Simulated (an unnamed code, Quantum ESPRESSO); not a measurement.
# Bands by layer and vacuum level of monolayer InSe, part 4 of 5

Aim: the bands that angle-resolved photoemission would see on monolayer InSe, and the vacuum level. Spin–orbit coupling is left out of the bands unless a step names it.

What experiments report for this system:
- Band energy, splitting at Gamma between upper valence band v and v1 (±3/2): 300 meV (micro-ARPES; exfoliated monolayer under graphene; 100 K; Graphene-covered monolayer; large uncertainty). “Indirect to direct gap crossover in two-dimensional InSe revealed by ARPES”, 2019, arxiv:1901.06943.

The unnamed code and Quantum ESPRESSO 7.5; DFT, PBEsol, plane-wave PAW, default files, scalar-relativistic (the session's first sound run).

So far, gap on the k-mesh (eV): step 2 (relaxation, PBEsol) 1.62; step 3 (layer-resolved bands, DOS and potential, PBEsol) 1.62; step 4 (Quantum ESPRESSO: self-consistent run) 1.60.

**6. Projected DOS and spectra**

Level of this step: DFT, PBEsol, plane waves, ultrasoft GBRV pseudopotentials, scalar-relativistic (Quantum ESPRESSO).

projwfc.x splits the states by atom and shell, which the spectra need, since each shell has its own cross section.

Input file projwfc.in:

```
&projwfc
  prefix = 'pes'
  outdir = './tmp'
  filpdos = 'pes'
  ngauss = 0
  degauss = 0.00882
  DeltaE = 0.05
  Emin = -30.07
  Emax = 11.93
/
```

Run with:

```
$ OMP_NUM_THREADS=1 mpirun -n 8 projwfc.x -in projwfc.in > projwfc.out
```

What it wrote:

```text
[banner, memory and clock lines left out]
Program PROJWFC v.7.5 starts

          URL

     ./tmp/pes.save/

     IMPORTANT: XC functional enforced from input :
     Exchange-correlation= PBESOL
                           (   1   4  10   8   0   0   0)
     Any further DFT definition will be discarded
     Please, verify this is what you really want

     negative rho (up, down):  3.584E-04 0.000E+00

     Gaussian broadening (read from input): ngauss,degauss=   0    0.008820

     Calling projwave ....
     one sub-group per band group will be used

     linear algebra parallelized on   4 procs

  Problem Sizes
  natomwfc =           26
  nx       =           13
  nbnd     =           27
  nkstot   =            7
  npwx     =         1020
  nkb      =           72

     Atomic states used for projection
     (read from pseudopotential files):

     state #   1: atom   1 (Se ), wfc  1 (l=0 m= 1)
     state #   2: atom   1 (Se ), wfc  2 (l=1 m= 1)
     state #   3: atom   1 (Se ), wfc  2 (l=1 m= 2)
     state #   4: atom   1 (Se ), wfc  2 (l=1 m= 3)
     state #   5: atom   2 (In ), wfc  1 (l=2 m= 1)
     state #   6: atom   2 (In ), wfc  1 (l=2 m= 2)
     state #   7: atom   2 (In ), wfc  1 (l=2 m= 3)
     state #   8: atom   2 (In ), wfc  1 (l=2 m= 4)
     state #   9: atom   2 (In ), wfc  1 (l=2 m= 5)
     state #  10: atom   2 (In ), wfc  2 (l=0 m= 1)
     state #  11: atom   2 (In ), wfc  3 (l=1 m= 1)
     state #  12: atom   2 (In ), wfc  3 (l=1 m= 2)
     state #  13: atom   2 (In ), wfc  3 (l=1 m= 3)
     state #  14: atom   3 (In ), wfc  1 (l=2 m= 1)
     state #  15: atom   3 (In ), wfc  1 (l=2 m= 2)
     state #  16: atom   3 (In ), wfc  1 (l=2 m= 3)
     state #  17: atom   3 (In ), wfc  1 (l=2 m= 4)
     state #  18: atom   3 (In ), wfc  1 (l=2 m= 5)
     state #  19: atom   3 (In ), wfc  2 (l=0 m= 1)
     state #  20: atom   3 (In ), wfc  3 (l=1 m= 1)
     state #  21: atom   3 (In ), wfc  3 (l=1 m= 2)
     state #  22: atom   3 (In ), wfc  3 (l=1 m= 3)
     state #  23: atom   4 (Se ), wfc  1 (l=0 m= 1)
     state #  24: atom   4 (Se ), wfc  2 (l=1 m= 1)
     state #  25: atom   4 (Se ), wfc  2 (l=1 m= 2)
     state #  26: atom   4 (Se ), wfc  2 (l=1 m= 3)

 k =   0.0000000000  0.0000000000  0.0000000000
==== e(   1) =   -15.28577 eV ====
     psi = 0.488*[#  14]+0.485*[#   5]+0.008*[#  23]+0.008*[#   1]+0.003*[#   2]
          +0.003*[#  24]+0.002*[#  11]+0.002*[#  20]
    |psi|^2 = 0.999
==== e(   2) =   -15.07322 eV ====
     psi = 0.177*[#  15]+0.177*[#  16]+0.175*[#   6]+0.175*[#   7]+0.073*[#  17]
          +0.073*[#  18]+0.070*[#   8]+0.070*[#   9]+0.002*[#   3]+0.002*[#   4]
          +0.002*[#  25]+0.002*[#  26]
    |psi|^2 = 0.999
==== e(   3) =   -15.07322 eV ====
     psi = 0.177*[#  15]+0.177*[#  16]+0.175*[#   6]+0.175*[#   7]+0.073*[#  17]
          +0.073*[#  18]+0.070*[#   8]+0.070*[#   9]+0.002*[#   3]+0.002*[#   4]
          +0.002*[#  25]+0.002*[#  26]
    |psi|^2 = 0.999
==== e(   4) =   -14.97516 eV ====
     psi = 0.262*[#  17]+0.262*[#  18]+0.200*[#   8]+0.200*[#   9]+0.023*[#   6]
          +0.023*[#   7]+0.011*[#  15]+0.011*[#  16]+0.003*[#  25]+0.003*[#  26]
          +0.002*[#   3]+0.002*[#   4]
    |psi|^2 = 0.999
==== e(   5) =   -14.97516 eV ====
     psi = 0.262*[#  17]+0.262*[#  18]+0.200*[#   8]+0.200*[#   9]+0.023*[#   6]
          +0.023*[#   7]+0.011*[#  15]+0.011*[#  16]+0.003*[#  25]+0.003*[#  26]
          +0.002*[#   3]+0.002*[#   4]
    |psi|^2 = 0.999
==== e(   6) =   -14.96947 eV ====
     psi = 0.209*[#   8]+0.209*[#   9]+0.145*[#  17]+0.145*[#  18]+0.079*[#  15]
          +0.079*[#  16]+0.066*[#   6]+0.066*[#   7]
    |psi|^2 = 0.999
==== e(   7) =   -14.96947 eV ====
     psi = 0.209*[#   8]+0.209*[#   9]+0.145*[#  17]+0.145*[#  18]+0.079*[#  15]
          +0.079*[#  16]+0.066*[#   6]+0.066*[#   7]
    |psi|^2 = 0.999
==== e(   8) =   -14.77640 eV ====
     psi = 0.234*[#   6]+0.234*[#   7]+0.231*[#  15]+0.231*[#  16]+0.017*[#   8]
          +0.017*[#   9]+0.017*[#  17]+0.017*[#  18]
    |psi|^2 = 1.000
==== e(   9) =   -14.77640 eV ====
     psi = 0.234*[#   6]+0.234*[#   7]+0.231*[#  15]+0.231*[#  16]+0.017*[#   8]
          +0.017*[#   9]+0.017*[#  17]+0.017*[#  18]
    |psi|^2 = 1.000
==== e(  10) =   -14.77292 eV ====
     psi = 0.440*[#   5]+0.437*[#  14]+0.042*[#  23]+0.041*[#   1]+0.013*[#  10]
          +0.013*[#  19]+0.005*[#   2]+0.005*[#  24]+0.002*[#  11]+0.002*[#  20]

    |psi|^2 = 1.000
==== e(  11) =   -13.92612 eV ====
     psi = 0.382*[#  23]+0.374*[#   1]+0.096*[#  19]+0.094*[#  10]+0.014*[#  20]
          +0.014*[#  11]+0.009*[#  14]+0.008*[#   5]+0.004*[#   2]+0.004*[#  24]

    |psi|^2 = 0.999
==== e(  12) =   -13.75538 eV ====
     psi = 0.347*[#   1]+0.338*[#  23]+0.056*[#   5]+0.055*[#  14]+0.054*[#  11]
          +0.053*[#  20]+0.048*[#  10]+0.046*[#  19]+0.001*[#   2]+0.001*[#  24]

    |psi|^2 = 0.999
==== e(  13) =    -6.72808 eV ====
     psi = 0.228*[#  10]+0.228*[#  19]+0.123*[#  11]+0.123*[#  20]+0.106*[#  24]
          +0.106*[#   2]+0.041*[#   1]+0.041*[#  23]
    |psi|^2 = 0.995
==== e(  14) =    -4.31558 eV ====
     psi = 0.292*[#   2]+0.292*[#  24]+0.161*[#  10]+0.160*[#  19]+0.042*[#   1]
          +0.042*[#  23]+0.004*[#   5]+0.004*[#  14]
    |psi|^2 = 0.996
==== e(  15) =    -1.75588 eV ====
     psi = 0.228*[#  25]+0.228*[#  26]+0.215*[#   3]+0.215*[#   4]+0.025*[#  21]
          +0.025*[#  22]+0.024*[#  12]+0.024*[#  13]+0.002*[#  17]+0.002*[#  18]
          +0.002*[#   8]+0.002*[#   9]
    |psi|^2 = 0.994
==== e(  16) =    -1.75588 eV ====
     psi = 0.228*[#  25]+0.228*[#  26]+0.215*[#   3]+0.215*[#   4]+0.025*[#  21]
          +0.025*[#  22]+0.024*[#  12]+0.024*[#  13]+0.002*[#  17]+0.002*[#  18]
          +0.002*[#   8]+0.002*[#   9]
    |psi|^2 = 0.994
[...]
+0.018*[#  13]+0.017*[#  21]+0.017*[#  22]+0.002*[#   8]+0.002*[#   9]
          +0.002*[#  17]+0.002*[#  18]+0.001*[#   6]+0.001*[#   7]+0.001*[#  15]
          +0.001*[#  16]
[...]
+0.018*[#  13]+0.017*[#  21]+0.017*[#  22]+0.002*[#   8]+0.002*[#   9]
          +0.002*[#  17]+0.002*[#  18]+0.001*[#   6]+0.001*[#   7]+0.001*[#  15]
          +0.001*[#  16]
[...]
+0.048*[#  19]+0.004*[#   5]+0.004*[#  14]
[...]
+0.058*[#  11]+0.052*[#  23]+0.051*[#   1]
[...]
+0.068*[#  23]+0.008*[#   2]+0.008*[#  24]
[...]
+0.023*[#   4]+0.023*[#  25]+0.023*[#  26]
[...]
+0.023*[#   4]+0.023*[#  25]+0.023*[#  26]
[...]
+0.001*[#  19]
[...]
+0.015*[#   4]+0.015*[#  25]+0.015*[#  26]
[...]
+0.002*[#  25]+0.002*[#  26]
[...]
+0.090*[#  16]+0.088*[#   6]+0.088*[#   7]
[...]
+0.002*[#   3]+0.002*[#   4]
[...]
+0.009*[#   1]+0.009*[#  23]+0.001*[#  10]+0.001*[#  19]
[...]
+0.022*[#   9]+0.021*[#  17]+0.021*[#  18]
[...]
+0.002*[#  24]
[...]
+0.002*[#  24]
[...]
+0.002*[#   3]+0.002*[#   4]+0.002*[#  25]+0.002*[#  26]
[...]
+0.003*[#  22]
[...]
+0.001*[#  19]+0.001*[#  23]
[...]
+0.002*[#  17]+0.002*[#  18]
[...]
+0.001*[#  16]
[...]
+0.003*[#   5]+0.003*[#  14]+0.002*[#   1]+0.002*[#  23]
[...]
+0.010*[#  22]
[...]
+0.011*[#  24]
[...]
+0.007*[#  24]
[...]
+0.005*[#  23]
[...]
psi = 0.002*[#  12]+0.002*[#  13]+0.002*[#  21]+0.002*[#  22]
[...]
+0.002*[#   2]+0.002*[#  24]
[...]
psi = 0.001*[#  20]+0.001*[#  11]
[...]
k =   0.0000000000  0.3849001795  0.0000000000
[...]
+0.001*[#  21]+0.001*[#  22]
[...]
+0.002*[#  11]+0.002*[#  20]
[...]
+0.004*[#   1]+0.003*[#  23]+0.002*[#  10]+0.002*[#  19]
[...]
+0.002*[#  25]+0.002*[#  26]
[...]
+0.003*[#   1]+0.003*[#  23]
[...]
+0.002*[#  10]+0.002*[#  19]
[...]
+0.003*[#   3]+0.003*[#   4]+0.003*[#  25]+0.003*[#  26]
[...]
+0.008*[#  22]
[...]
+0.004*[#  23]
[...]
+0.011*[#  26]
[...]
+0.002*[#  25]+0.002*[#  26]+0.002*[#  10]+0.002*[#  19]
[...]
+0.002*[#   4]+0.002*[#  25]+0.002*[#  26]+0.001*[#   1]
[...]
k =   0.0000000000 -0.5773502692  0.0000000000
[...]
+0.002*[#   3]+0.002*[#   4]+0.002*[#  25]+0.002*[#  26]
[...]
+0.009*[#  24]+0.009*[#   2]+0.009*[#  12]+0.009*[#  13]
[...]
psi = 0.005*[#  11]+0.005*[#  20]
[...]
k =   0.1666666667  0.2886751346  0.0000000000
[...]
+0.008*[#  23]+0.006*[#   1]+0.002*[#  19]+0.002*[#  10]
[...]
+0.003*[#   3]+0.003*[#   4]+0.003*[#  25]+0.003*[#  26]
[...]
+0.001*[#  12]+0.001*[#  13]+0.001*[#  21]+0.001*[#  22]
[...]
+0.008*[#   1]+0.008*[#  23]+0.005*[#  10]+0.005*[#  19]
[...]
k =   0.1666666667  0.4811252243  0.0000000000
[...]
+0.001*[#  11]+0.001*[#  17]+0.001*[#  18]+0.001*[#  20]
[...]
+0.003*[#  20]
[...]
+0.002*[#  22]
[...]
+0.015*[#   1]+0.016*[#  23]+0.005*[#  11]+0.005*[#  20]
[...]
+0.029*[#   2]+0.028*[#  24]+0.018*[#   1]+0.018*[#  23]
[...]
+0.002*[#  22]
[...]
+0.007*[#  19]
[...]
+0.001*[#  23]
[...]
k =   0.3333333333  0.5773502692  0.0000000000
[...]
+0.002*[#  24]
[...]
+0.002*[#  24]
[...]
+0.001*[#  20]
[...]
+0.003*[#  25]+0.003*[#  26]
[...]
+0.001*[#  21]+0.001*[#  22]
[...]
+0.031*[#  16]+0.029*[#   6]+0.029*[#   7]
[...]
+0.002*[#  25]+0.002*[#  26]
[...]
psi = 0.499*[#   5]+0.497*[#  14]+0.001*[#  11]+0.001*[#  20]
[...]
+0.027*[#  13]+0.021*[#  17]+0.021*[#  18]+0.020*[#   8]+0.020*[#   9]
          +0.018*[#  15]+0.018*[#  16]+0.017*[#   6]+0.017*[#   7]
[...]
+0.025*[#  13]+0.024*[#  15]+0.024*[#  16]+0.024*[#  21]+0.024*[#  22]
          +0.019*[#   8]+0.019*[#   9]+0.019*[#  17]+0.019*[#  18]
[...]
+0.091*[#   4]+0.002*[#   5]+0.002*[#  14]+0.001*[#  11]
[...]
+0.125*[#  26]+0.059*[#  20]+0.059*[#  11]
[...]
+0.098*[#  22]+0.096*[#  12]+0.096*[#  13]+0.001*[#   6]+0.001*[#   7]
          +0.001*[#  15]+0.001*[#  16]
[...]
+0.073*[#  13]+0.072*[#  21]+0.072*[#  22]+0.003*[#   6]+0.003*[#   7]
          +0.003*[#  15]+0.003*[#  16]
[...]
+0.057*[#  13]+0.023*[#   1]+0.023*[#  23]+0.001*[#   8]+0.001*[#   9]
          +0.001*[#  17]+0.001*[#  18]
[...]
+0.030*[#  22]+0.013*[#   1]+0.013*[#  23]+0.001*[#   8]+0.001*[#   9]
          +0.001*[#  17]+0.001*[#  18]
[...]
psi = 0.279*[#  11]+0.279*[#  20]+0.075*[#   3]+0.075*[#   4]+0.075*[#  25]
          +0.075*[#  26]+0.069*[#  10]+0.069*[#  19]+0.001*[#   5]+0.001*[#  14]

[...]
==== e(  20) =     1.26078 eV ====
     psi = 0.136*[#  12]+0.136*[#  13]+0.136*[#  21]+0.136*[#  22]+0.087*[#   3]
          +0.087*[#   4]+0.087*[#  25]+0.087*[#  26]+0.002*[#   6]+0.002*[#   7]
          +0.002*[#  15]+0.002*[#  16]
    |psi|^2 = 0.900
==== e(  21) =     1.98393 eV ====
     psi = 0.291*[#  10]+0.291*[#  19]+0.086*[#   3]+0.086*[#   4]+0.086*[#  25]
          +0.086*[#  26]+0.015*[#  11]+0.015*[#  20]
    |psi|^2 = 0.959
==== e(  22) =     2.79690 eV ====
     psi = 0.136*[#  12]+0.136*[#  13]+0.135*[#  21]+0.135*[#  22]+0.128*[#   2]
          +0.128*[#  24]+0.031*[#   1]+0.031*[#  23]
    |psi|^2 = 0.864
==== e(  23) =     3.79717 eV ====
     psi = 0.144*[#  12]+0.144*[#  13]+0.144*[#  21]+0.144*[#  22]+0.065*[#   3]
          +0.065*[#   4]+0.065*[#  25]+0.065*[#  26]
    |psi|^2 = 0.838
==== e(  24) =     5.23136 eV ====
     psi = 0.203*[#  20]+0.203*[#  11]+0.107*[#  19]+0.107*[#  10]+0.079*[#  25]
          +0.079*[#  26]+0.079*[#   3]+0.079*[#   4]
    |psi|^2 = 0.937
==== e(  25) =     6.34207 eV ====
     psi = 0.162*[#  21]+0.162*[#  22]+0.162*[#  12]+0.162*[#  13]+0.067*[#   2]
          +0.067*[#  24]+0.041*[#   1]+0.041*[#  23]
    |psi|^2 = 0.863
==== e(  26) =     6.34530 eV ====
     psi = 0.189*[#  11]+0.188*[#  20]+0.022*[#   3]+0.022*[#   4]+0.022*[#  25]
          +0.022*[#  26]+0.001*[#  10]+0.001*[#  19]
    |psi|^2 = 0.468
==== e(  27) =     6.79101 eV ====

    |psi|^2 = 0.002

Lowdin Charges:

     Atom #   1: total charge =   6.1744, s =  1.8010,
     Atom #   1: total charge =   6.1744, p =  4.3734, pz=  1.5604, px=  1.4065, py=  1.4065,
     Atom #   1: total charge =   6.1744, d =  0.0000, dz2=  0.0000, dxz=  0.0000, dyz=  0.0000, dx2-y2=  0.0000, dxy=  0.0000,
     Atom #   2: total charge =  12.7798, s =  1.1459,
     Atom #   2: total charge =  12.7798, p =  1.6532, pz=  0.6654, px=  0.4939, py=  0.4939,
     Atom #   2: total charge =  12.7798, d =  9.9806, dz2=  1.9948, dxz=  1.9956, dyz=  1.9956, dx2-y2=  1.9973, dxy=  1.9973,
     Atom #   3: total charge =  12.7797, s =  1.1458,
     Atom #   3: total charge =  12.7797, p =  1.6534, pz=  0.6655, px=  0.4940, py=  0.4940,
     Atom #   3: total charge =  12.7797, d =  9.9806, dz2=  1.9948, dxz=  1.9956, dyz=  1.9956, dx2-y2=  1.9973, dxy=  1.9973,
     Atom #   4: total charge =   6.1743, s =  1.8008,
     Atom #   4: total charge =   6.1743, p =  4.3735, pz=  1.5607, px=  1.4064, py=  1.4064,
     Atom #   4: total charge =   6.1743, d =  0.0000, dz2=  0.0000, dxz=  0.0000, dyz=  0.0000, dx2-y2=  0.0000, dxy=  0.0000,
     Spilling Parameter:   0.0024
```

Numbers from this step:

```
gap from the DOS mesh                          : 1.6 eV
share of occupied states in no projected shell : 0.0021 of the occupied states in the window
```

The DOS has structure finer than the step of the table below, so its rows give means over 0.5 eV, whole bins alone (the curve runs from -14.5 to 5.91 eV). Peaks (eV: height): total -13.69: 34.9, -11.39: 6.71, -1.49: 7.54, 5.31: 10.2; Se 4p -2.69: 2.59, -2.19: 3.56, -1.49: 6.12, -0.79: 3.34; In 5p -2.69: 1.75, 2.71: 1.73, 4.31: 3.56, 5.31: 5.66; Se 4s -14.09: 1.49, -12.29: 1.44, -11.79: 2.65, -11.39: 4.82; In 5s -5.49: 2.44, -4.69: 1.14, 2.61: 1.16, 3.01: 1.85.

Table of DOS by E, zero at the valence-band maximum; means over each step; values in states/eV/cell:

```
E (eV)    total    Se 4p    In 5p    Se 4s    In 5s    In 4d
 -14.0     18.0   0.0827    0.109    0.870   0.0357     16.9
 -13.5     20.9   0.0688   0.0299   0.0686   0.0207     20.7
 -13.0    0.594   9.0e-4  0.00226   0.0217  0.00671    0.563
 -12.5     1.08   0.0138   0.0804    0.750    0.133    0.102
 -12.0     2.20   0.0309    0.215     1.50    0.154    0.298
 -11.5     4.18   0.0235    0.435     2.97    0.103    0.649
 -11.0    0.513  0.00104   0.0524    0.370  0.00436   0.0852
 -10.5        0        0        0        0        0        0
 -10.0        0        0        0        0        0        0
  -9.5        0        0        0        0        0        0
  -9.0        0        0        0        0        0        0
  -8.5        0        0        0        0        0        0
  -8.0        0        0        0        0        0        0
  -7.5        0        0        0        0        0        0
  -7.0        0        0        0        0        0        0
  -6.5        0        0        0        0        0        0
  -6.0    0.170   0.0648  0.00660  0.00169   0.0946   7.9e-4
  -5.5     3.37     1.05    0.272    0.166     1.84   0.0151
  -5.0     1.33    0.570    0.172   0.0487    0.525  0.00481
  -4.5     1.42    0.739    0.167   0.0370    0.467  0.00544
  -4.0    0.854    0.435   0.0678   0.0626    0.277  0.00516
  -3.5    0.464    0.250   0.0468   0.0363    0.127  0.00278
  -3.0     1.62    0.931    0.417   0.0615    0.195  0.00872
  -2.5     2.72     1.63    0.941   0.0393   0.0797   0.0123
  -2.0     3.48     2.47    0.861   0.0384   0.0645   0.0249
  -1.5     6.09     4.82     1.06   0.0620   0.0765   0.0473
  -1.0     2.70     1.76    0.752   0.0161    0.133   0.0192
  -0.5     2.35     1.59    0.573   0.0165    0.132   0.0175
   0.0     1.44    0.943    0.351  0.00886    0.114  0.00859
   0.5  0.00594  0.00403  0.00131   2.5e-5   4.3e-4   3.6e-5
   1.0   4.7e-5   1.6e-5        0   4.8e-6   1.8e-5        0
   1.5    0.102   0.0349   0.0119   0.0104   0.0398   9.4e-5
   2.0    0.250   0.0782   0.0973   0.0135   0.0406  0.00119
   2.5     3.21     1.08     1.06    0.127    0.709   0.0120
   3.0     3.10     1.14    0.528   0.0542     1.20  0.00762
   3.5     1.33    0.282    0.674   0.0484    0.233  0.00330
   4.0     1.19    0.213    0.714   0.0521   0.0263  0.00347
   4.5     3.31    0.568     1.85    0.116    0.210  0.00722
   5.0     3.80    0.707     2.14   0.0800    0.167  0.00674
   5.5     3.81    0.646     1.90   0.0399    0.240  0.00539
```

(Continued in part 5 of 5.)

[Logs are printed without paths, hosts, clocks, repeated set-up lines and the standing remarks that a program may print on its own settings, such as how far it seeks lower states.]

[Hosts, paths, dates, database ids (printed as entryN), source tags and the programs' standing remarks are cut or masked in the printed files.]

[Maps of the electrostatic potential energy from the unnamed code leave out the sawtooth potential of an applied field or a dipole correction, so their vacuum need not be flat; work functions include it.]
